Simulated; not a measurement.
# Monolayer P: surface electronic structure

Wanted: the bands by layer, the work function or ionisation potential, and valence spectra of monolayer P.

Program: an electronic-structure code. Level of theory: DFT, PBE, plane-wave PAW, default files, scalar-relativistic. Results are calculated unless marked as measured.

Report form: the programs' logs are mostly left out.

## (1) The starting structure

Symmetry: Cmce, No. 64, orthorhombic system. Conventional cell: a = 3.316 Å, b = 10.484 Å, c = 4.379 Å, α = 90.00°, β = 90.00°, γ = 90.00°. Nearest to P lie 3 P at 2.22 to 2.24 Å.

## (2) The crystal that the slab is cut from

The crystal itself, as given and without relaxation, is the reference for what the surface changes.

input.yaml reads:

```yaml
crystal:
  lattice:
    - [1.6582, -5.242, 0.0]
    - [1.6582, 5.242, 0.0]
    - [0.0, 0.0, 4.3793]
  atoms:
    - { symbol: P, position: [0.39838, 0.60162, 0.41932] }
    - { symbol: P, position: [0.10162, 0.89838, 0.91932] }
    - { symbol: P, position: [0.60162, 0.39838, 0.58068] }
    - { symbol: P, position: [0.89838, 0.10162, 0.08068] }
kpoints:
  mp_grid: { grid: [8, 8, 6] }
scf:
  occupations: { method: fermi_dirac, width: 0.02 }
  n_extra_bands: 12
hamiltonian:
  xc: pbe
  pseudopotentials: { kind: paw }
output:
  forces: true
  stress: true
  efg: { contact_densities: true }
  dos:
    projected: true
    de: 0.05
    e_range: [-30, 12]
    nscf_kmesh: { grid: [12, 12, 10] }
```

Run with:

```console
dft run input.yaml --threads 2 --pin off --max-ram 4096MiB --backend cpu --events-out ev --progress --plain --runs-dir out
```

Run time: 11 s. Hardware: 2 threads of Arm Neoverse V2, shared host; peak memory 0.45 GiB; 22 s of CPU time.

This step gave:

| Quantity | Value |
| --- | --- |
| free energy | -3022.6541 eV |
| Fermi energy | 7.740 eV |
| gap by band count | 0.1562 eV |
| symmetry operations | 8 |
| pressure | 2.113 GPa |
| zero of energy | Fermi level |
| share of occupied states in no projected shell | 0.0157 of the occupied states in the window |
| DOS at the Fermi level | 0.0249 states/eV/cell |

Recipe: projected DOS times atomic cross section and asymmetry factor (unpolarised light, 90° from the beam), occupied states only, Fermi edge at 20 K, a Lorentzian width of 0.1 eV growing by 0 eV per eV of binding energy, and a resolution of 0.3 eV. Curves are cut 10 eV under the photon energy, above any shell that the free atom's threshold puts out of reach, or at the lower edge of the window: 11.2 eV at 21.2 eV, 17.4 eV at 100 eV, 17.4 eV at 1486.7 eV and 17.4 eV at 8047.8 eV. Matrix elements of the solid and inelastic losses aren't modelled, nor non-dipole terms, which matter above 3 keV.

How the area divides among the shells (%):

```
shell  21.2 eV  100 eV  1486.7 eV  8047.8 eV
 P 3s      5.5    34.0       73.3       93.7
 P 3p     94.5    66.0       26.7        6.3
```

Cross sections used, in Mb an electron:

```
shell  21.2 eV  100 eV  1486.7 eV  8047.8 eV
 P 3s    0.075   0.097     7.5e-4     1.1e-5
 P 3p     0.40    0.10     1.6e-4     4.8e-7
```

The DOS rests on a finite mesh, so a small value at the Fermi level is uncertain. At the Fermi level the DOS is 0.02 states/eV a cell, a small value.

## (3) Relaxing the atoms

Levels and vacuum steps follow bond lengths, so the atoms are relaxed first. A dispersion term is on.

The cell differs from the one that the last finished run ended in (a 5.498 → 4.379 Å, b 5.498 → 3.316 Å, c 4.379 → 17.131 Å, γ 144.9 → 90.0°).

input.yaml reads:

```yaml
crystal:
  lattice:
    - [4.3793, 0.0, 0.0]
    - [0.0, 3.3164, 0.0]
    - [0.0, 0.0, 17.13076816]
  atoms:
    - { symbol: P, position: [0.41932, 0.0, 0.562191261] }
    - { symbol: P, position: [0.08068, 0.5, 0.562191261] }
    - { symbol: P, position: [0.91932, 0.5, 0.437808739] }
    - { symbol: P, position: [0.58068, 0.0, 0.437808739] }
kpoints:
  mp_grid: { grid: [6, 6, 1] }
scf:
  occupations: { method: fermi_dirac, width: 0.02 }
  n_extra_bands: 8
hamiltonian:
  xc: pbe
  pseudopotentials: { kind: paw }
  dispersion: d3bj
output:
  forces: true
  write_potential: true
  volumetric_format: []
relax:
  f_tol: 0.03
  max_steps: 45
  cell: { fix: [c, alpha, beta] }
```

Elapsed: 7.2 s, on 2 threads; peak memory 0.45 GiB; 14 s of CPU time.

Relaxation path:

```
step  energy less that of the first step (eV)  largest force component (eV/Å)  pressure (GPa)  volume (Å³)
   1                                   0.0000                          0.0265           -0.04       248.80
   2                                  -0.0006                          0.0231           -0.01       249.03
   3                                  -0.0009                          0.0216            0.01       250.39
  4*                                  -0.0010                          0.0216            0.01       250.39
```

Relaxation steps marked * repeat the geometry before them on a plane-wave basis chosen anew for their cell, so energy and pressure can jump there.

Forces are held to the 8 operations that the run works with; a distortion that breaks them can't arise in this run.

```
cell as run  before  after  change
      a (Å)   4.379  4.421  +1.0 %
      b (Å)   3.316  3.306  -0.3 %
```

Final coordinates:

```cif
data_structure
_symmetry_space_group_name_H-M 'P 1'
_symmetry_Int_Tables_number 1
_cell_length_a 4.4211
_cell_length_b 3.3060
_cell_length_c 17.1308
_cell_angle_alpha 90.000
_cell_angle_beta 90.000
_cell_angle_gamma 90.000
_cell_volume 250.39
loop_
_atom_site_label
_atom_site_type_symbol
_atom_site_fract_x
_atom_site_fract_y
_atom_site_fract_z
_atom_site_occupancy
P1 P 0.41791 0.00000 0.56189 1
P2 P 0.08209 0.50000 0.56189 1
P3 P 0.91791 0.50000 0.43811 1
P4 P 0.58209 0.00000 0.43811 1
```

A gap read on the k-mesh alone can miss the band edges.

Numbers from this step:

```yaml
free_energy: -3023.6139 eV
fermi_energy: -0.8744 eV
pressure: 0.009447 GPa
gap_on_the_k_mesh: 0.7411 eV
ionisation_potential_upper_face: 4.904 eV
upper_vacuum_level_less_the_lowest_empty_level_kohn_sham_affinity: 4.163 eV
ionisation_potential_lower_face: 4.904 eV
```

The relaxation ends with a largest force component of 0.022 eV/Å.

## (4) Layer-resolved bands, DOS and potential

The main run: bands along the zone's path, the projected DOS and the planar potential.

input.yaml reads:

```yaml
crystal:
  lattice:
    - [4.4211036847, 0.0, 0.0]
    - [0.0, 3.3059928905, 0.0]
    - [0.0, 0.0, 17.13076816]
  atoms:
    - { symbol: P, position: [0.4179076794, 0.0, 0.5618927017] }
    - { symbol: P, position: [0.0820923206, 0.5, 0.5618927017] }
    - { symbol: P, position: [0.9179076794, 0.5, 0.4381072983] }
    - { symbol: P, position: [0.5820923206, 0.0, 0.4381072983] }
kpoints:
  mp_grid: { grid: [6, 8, 1] }
scf:
  occupations: { method: fermi_dirac, width: 0.02 }
  n_extra_bands: 8
hamiltonian:
  xc: pbe
  pseudopotentials: { kind: paw }
output:
  forces: true
  write_potential: true
  volumetric_format: []
  efg: { contact_densities: true }
  dos:
    projected: true
    de: 0.05
    e_range: [-30, 12]
    method: { smearing: { sigma: 0.12, scheme: gaussian } }
  eigenstates:
    kpoints:
      - [0.5, 0.0, 0.0]
      - [0.45, 0.0, 0.0]
      - [0.4, 0.0, 0.0]
      - [0.35, 0.0, 0.0]
      - [0.3, 0.0, 0.0]
      - [0.25, 0.0, 0.0]
      # [... 40 more points ...]
      - [0.5, 0.07142857, 0.0]
      - [0.5, 0.03571429, 0.0]
    e_range: [-8.0, 6.0]
    unfold:
      supercell_matrix: [[1, 0, 0], [0, 1, 0], [0, 0, 1]]
      layers:
        axis: 3
        edges: [0.204311, 0.408621, 0.423215, 0.576785, 0.591379, 0.795689]
```

Wall time 8.2 s (2 threads); peak memory 0.48 GiB; 16 s of CPU time.

Numbers from this step:

```yaml
free_energy: -3022.6278 eV
fermi_energy: -0.8746 eV
gap_on_the_k_mesh: 0.7413 eV
zero_of_energy: valence-band maximum
share_of_occupied_states_in_no_projected_shell: 0.0168 of the occupied states in the window
ionisation_potential_upper_face: 4.906 eV
upper_vacuum_level_less_the_lowest_empty_level_kohn_sham_affinity: 4.165 eV
ionisation_potential_lower_face: 4.906 eV
```

A(k,E), total over k along the path and E. Zero: valence-band maximum.

Ten even steps from '0' (0.01 eV⁻¹) to '9' (5.43 eV⁻¹), each cell a mean:
```
931122322131202552141003545579
143211242003131035510025555311
112222103002322230255541011341
555620020202423401400000000014
000243210252156434000000000000
000002222212211230000000000000
000000110000000000000000000000
012001222210000000000000000000
111221000022000000000000000221
300230000001200001233310015445
111224322222121155432245541000
034222341001235510000000000000
652000002101234400000000012125
534310000121132251000001544596
121332220002200014200014100210
002331122121000000420041000300
000025556300123310035510003000
000000001444332245557610022000
000001222331100000110154430000
000012100010000000000002200000
000110000001000000000000000000
000100000001000000000000000000
```
Columns: k along the path (Å⁻¹) from 0 to 3.32; rows upwards: E (eV) from -7.33 to 3.61.

A(k,E), top over k along the path and E. Zero: valence-band maximum.

Values in eV⁻¹, 12 rows by 16 columns, each cell a mean:
```
0.42 0.11 0.08 0.11 0.11 0.10 0.14 0.26 0.45 0.39 0.16 0.05 0.36 0.48 0.50 0.48
0.27 0.32 0.13 0.09 0.09 0.04 0.30 0.20 0.20 0.12 0.39 0.42 0.17 0.07 0.14 0.27
0.06 0.15 0.32 0.16 0.14 0.30 0.20 0.32 0.23 0.15 0.02 0.02 0.01 0.01 0.01 0.03
0.01 0.02 0.05 0.31 0.23 0.05 0.04 0.02 0.03 0.02 0.01 0.01 0.01 0.01 0.01 0.01
0.09 0.13 0.20 0.14 0.17 0.24 0.11 0.01 0.02 0.02 0.03 0.03 0.02 0.02 0.10 0.09
0.11 0.17 0.24 0.14 0.13 0.16 0.23 0.17 0.22 0.42 0.45 0.46 0.43 0.33 0.16 0.12
0.24 0.20 0.07 0.13 0.13 0.06 0.17 0.38 0.27 0.04 0.02 0.02 0.05 0.09 0.07 0.10
0.37 0.13 0.07 0.05 0.04 0.11 0.13 0.12 0.20 0.15 0.01 0.01 0.16 0.32 0.43 0.51
0.04 0.22 0.27 0.19 0.16 0.11 0.06 0.04 0.03 0.14 0.18 0.12 0.12 0.02 0.09 0.02
0.01 0.01 0.04 0.13 0.21 0.25 0.19 0.14 0.14 0.16 0.27 0.32 0.04 0.08 0.05 0.01
0.00 0.01 0.12 0.17 0.15 0.12 0.02 0.01 0.01 0.01 0.02 0.04 0.18 0.09 0.00 0.00
0.00 0.08 0.05 0.01 0.01 0.02 0.06 0.00 0.00 0.00 0.00 0.01 0.01 0.01 0.00 0.00
```
Columns: k along the path (Å⁻¹) from 0 to 3.32; rows upwards: E (eV) from -7.33 to 3.61.

A(k,E), middle over k along the path and E. Zero: valence-band maximum.

Values in eV⁻¹, 12 rows by 16 columns, each cell a mean:
```
1.61 0.82 0.82 1.02 0.90 0.63 0.67 0.60 1.00 1.17 0.91 0.17 1.28 1.71 1.32 1.69
1.06 1.22 0.78 0.55 0.88 0.27 1.08 0.81 1.00 0.57 1.00 0.85 0.38 0.37 0.95 1.15
0.23 0.57 1.00 0.71 0.31 0.99 0.89 1.65 1.28 0.94 0.06 0.04 0.03 0.04 0.05 0.13
0.07 0.09 0.10 0.55 0.37 0.12 0.21 0.11 0.14 0.07 0.03 0.02 0.02 0.03 0.04 0.05
0.59 0.59 0.41 0.26 0.27 0.36 0.19 0.05 0.05 0.06 0.06 0.05 0.04 0.06 0.55 0.62
0.75 0.37 0.81 0.62 0.41 0.49 0.50 0.34 0.50 0.78 0.71 0.71 0.74 0.98 0.78 0.88
1.45 1.10 0.49 0.63 0.67 0.22 0.65 1.25 0.77 0.09 0.05 0.05 0.10 0.23 0.16 0.76
1.03 1.25 0.81 0.64 0.24 0.57 0.77 0.73 0.96 0.62 0.06 0.05 0.67 0.88 0.99 1.55
0.09 0.45 1.07 0.83 1.21 0.73 0.35 0.25 0.20 0.66 0.87 0.61 0.57 0.07 0.82 0.08
0.02 0.04 0.17 0.65 0.91 1.37 1.25 1.26 1.35 1.38 1.65 1.80 0.21 0.70 0.46 0.02
0.01 0.03 0.38 0.49 0.43 0.48 0.15 0.06 0.05 0.10 0.12 0.23 1.17 0.72 0.03 0.01
0.01 0.30 0.20 0.03 0.03 0.10 0.29 0.02 0.02 0.02 0.02 0.03 0.05 0.03 0.01 0.01
```
Columns: k along the path (Å⁻¹) from 0 to 3.32; rows upwards: E (eV) from -7.33 to 3.61.

Peaks of A(k,E) at the labelled points: for each region the eleven nearest the zero at most, each over 6 % of that point's highest, and the highest may be left out; weight and spread sum the levels within three half widths or 0.3 eV, so near peaks share levels. Peaks of the spectral function, the first 40 of 74 rows:

```
point  weight on  E (eV)  A (1/eV)  weight near the peak  rms spread of levels (eV)
    X      total   -3.11     6.649                     2                          0
    X      total   -2.63      6.66                     2                          0
    X      total   -1.05     6.406                     2                          0
    X      total    2.03     6.427                     2                          0
    X      total    3.41     7.806                     4                      0.097
    X      total    3.59     7.797                     4                      0.097
    X        top   -3.11     1.545                  0.48                          0
    X        top   -2.63     0.468                 0.126                          0
    X        top   -1.05     0.612                  0.19                          0
    X        top    2.03     0.936                 0.291                          0
    X        top    3.59     1.744                 0.677                      0.083
    X     middle   -3.11     2.699                 0.782                          0
    X     middle   -2.63     4.868                  1.49                          0
    X     middle   -1.05     4.646                 1.453                          0
    X     middle    2.03     3.682                 1.146                          0
    X     middle    3.41     5.018                 2.241                      0.094
    X     middle    3.57     3.731                 2.241                      0.094
    Γ      total   -4.71     3.894                     2                        0.1
    Γ      total   -4.53     3.892                     2                        0.1
    Γ      total   -3.55     3.269                     1                          0
    Γ      total   -1.85     6.053                     2                      0.024
    Γ      total   -0.01     3.268                     1                          0
    Γ      total    0.73       3.3                     1                          0
    Γ      total    1.49     3.305                     1                          0
    Γ      total    2.65     3.295                     1                          0
    Γ      total    3.41     3.334                     1                          0
    Γ        top   -4.69      0.44                 0.269                      0.096
    Γ        top   -4.51     0.611                 0.269                      0.096
    Γ        top   -3.55     0.185                 0.054                          0
    Γ        top   -1.85     0.788                  0.26                      0.023
    Γ        top   -0.01      0.75                 0.231                          0
    Γ        top    0.73     0.837                 0.258                          0
    Γ        top    1.49     0.358                 0.105                          0
    Γ        top    2.65     0.347                 0.104                          0
    Γ        top    3.41     0.176                 0.045                          0
    Γ     middle   -4.71     2.593                 1.187                      0.098
    Γ     middle   -4.53     2.052                 1.187                      0.098
    Γ     middle   -3.55     2.526                 0.779                          0
    Γ     middle   -1.85     3.552                 1.174                      0.024
    Γ     middle   -0.01     1.322                 0.401                          0
```

The DOS has structure finer than the step of the table below, so its rows give means over 0.5 eV, whole bins alone (the curve runs from -17.0 to 5.05 eV). Peaks (eV: height): total -9.15: 3.46, -3.35: 4.35, 1.85: 3.73, 2.65: 4.33, 2.95: 4.00, 3.65: 3.92, 4.55: 4.17; P 3p -5.05: 2.80, -3.35: 3.79, -1.55: 2.80, 1.85: 2.69, 2.65: 3.16, 2.95: 2.79, 3.65: 3.02; P 3s -14.35: 1.04, -13.05: 1.15, -12.55: 1.71, -11.95: 1.47, -9.75: 1.29, -9.15: 2.06, -8.55: 1.20.

The DOS by E, zero at the valence-band maximum; means over each step; values in states/eV/cell:

```
E (eV)   total     P 3p     P 3s
 -16.0       0        0        0
 -15.5  0.0285  0.00353   0.0249
 -15.0   0.686    0.119    0.565
 -14.5   0.928    0.228    0.697
 -14.0   0.777    0.209    0.564
 -13.5   0.908    0.267    0.637
 -13.0   0.992    0.269    0.718
 -12.5    1.68    0.450     1.22
 -12.0    1.40    0.370     1.02
 -11.5   0.397    0.113    0.282
 -11.0   0.339    0.112    0.225
 -10.5   0.365    0.139    0.223
 -10.0   0.780    0.311    0.459
  -9.5    1.63    0.619    0.993
  -9.0    1.37    0.537    0.818
  -8.5    1.15    0.511    0.624
  -8.0   0.509    0.210    0.293
  -7.5   0.821    0.418    0.393
  -7.0  0.0288   0.0126   0.0157
  -6.5   0.784    0.455    0.316
  -6.0    1.35     1.16    0.167
  -5.5    1.67     1.56   0.0817
  -5.0    2.71     2.42    0.237
  -4.5    1.81     1.42    0.355
  -4.0    1.84     1.50    0.296
  -3.5    2.59     2.26    0.281
  -3.0    2.68     2.38    0.240
  -2.5    1.15     1.03   0.0876
  -2.0    2.37     2.01    0.295
  -1.5    2.93     2.45    0.403
  -1.0    2.34     1.97    0.303
  -0.5   0.668    0.561   0.0834
   0.0   0.326    0.285   0.0280
   0.5  0.0526   0.0409  0.00821
   1.0   0.654    0.507   0.0843
   1.5    1.99     1.40    0.316
   2.0    2.45     1.77    0.353
   2.5    3.70     2.72    0.405
   3.0    3.45     2.49    0.323
   3.5    3.12     2.38    0.236
   4.0    1.83     1.27    0.165
   4.5    3.28     1.70    0.147
```

This run's widths, added to any smearing of the DOS itself: Gaussian 0.1 eV, Lorentzian 0.2 eV plus 0.08 an eV of depth. The intensity by binding energy, zero at the valence-band maximum; values in % of the maximum within 13 eV:

```
binding energy (eV)  21.2 eV  60 eV  1486.7 eV  5950 eV
                 -1     2.75   2.99       3.18     2.30
                  0     18.0   17.8       15.8     9.65
                  1     79.7   80.1       75.3     48.8
                  2     83.3   83.3       77.7     49.9
                  3     92.2   89.5       77.4     45.7
                  4     68.4   70.5       70.3     48.2
                  5     77.8   76.6       68.4     41.9
                  6     46.1   48.1       48.7     33.8
                  7     16.0   22.4       34.5     31.1
                  8     18.6   31.8       57.7     55.7
                  9     24.5   46.5       90.1     89.0
                 10     17.4   36.5       72.6     72.2
                 11     6.82   25.4       53.3     53.9
                 12        -   40.7       89.3     91.5
                 13        -   40.0       88.3     90.7
                 14        -   31.3       69.8     71.8
                 15        -   20.1       46.0     47.6
                 16        -   7.39       16.6     17.1
```

Maxima picked by a test of local sharpness, so broad peaks and shoulders can be missing; peaks within 0.45 eV of a curve's cut are left out. Valence peaks, by row:

```
photon energy (eV)  binding energy (eV)  height (% of the maximum within 13 eV)  main shell  its share (%)
              21.2                9.278                                   26.23        P 3p          77.93
              21.2                5.028                                   78.12        P 3p          97.58
              21.2                3.278                                     100        P 3p          97.57
              21.2                1.528                                   99.13        P 3p          96.86
                60                12.38                                   44.17        P 3s          75.27
                60                9.278                                    50.9        P 3s          63.94
                60                4.978                                   76.98        P 3p          85.98
                60                3.278                                   97.85        P 3p          86.65
                60                1.528                                     100        P 3p          83.42
              1487                12.43                                   97.47        P 3s          93.32
              1487                9.328                                     100        P 3s          89.09
              1487                4.478                                   71.47        P 3s           53.3
              1487                3.928                                   70.73        P 3s          50.84
              1487                3.328                                   86.44        P 3p          58.19
              1487                1.528                                   95.16        P 3p          52.35
              5950                12.43                                     100        P 3s          98.25
              5950                9.328                                   99.16        P 3s          97.04
              5950                6.428                                   37.26        P 3s          90.07
              5950                4.428                                   50.28        P 3s          82.36
              5950                3.328                                   52.55        P 3s          74.29
              5950                1.528                                   62.36        P 3s          78.54
```

From the valence-band maximum. Table of planar mean, electrostatic potential by z:

```
z (Å)  planar mean, electrostatic potential (eV)
    0                                       4.91
    1                                       4.91
    2                                       4.91
    3                                       4.91
    4                                       4.90
    5                                       4.87
    6                                       4.24
    7                                      -7.31
    8                                      -8.47
    9                                      -5.28
   10                                      -10.6
   11                                       3.92
   12                                       4.86
   13                                       4.90
   14                                       4.91
   15                                       4.91
   16                                       4.91
```

[end of part 1 of 2]

[Logs are printed without paths, hosts, clocks, repeated set-up lines and the standing remarks that a program may print on its own settings, such as how far it seeks lower states.]

[Hosts, paths, dates, database ids (printed as entryN), source tags and the programs' standing remarks are cut or masked in the printed files.]

[Maps of the electrostatic potential energy from the program leave out the sawtooth potential of an applied field or a dipole correction, so their vacuum need not be flat; work functions include it.]
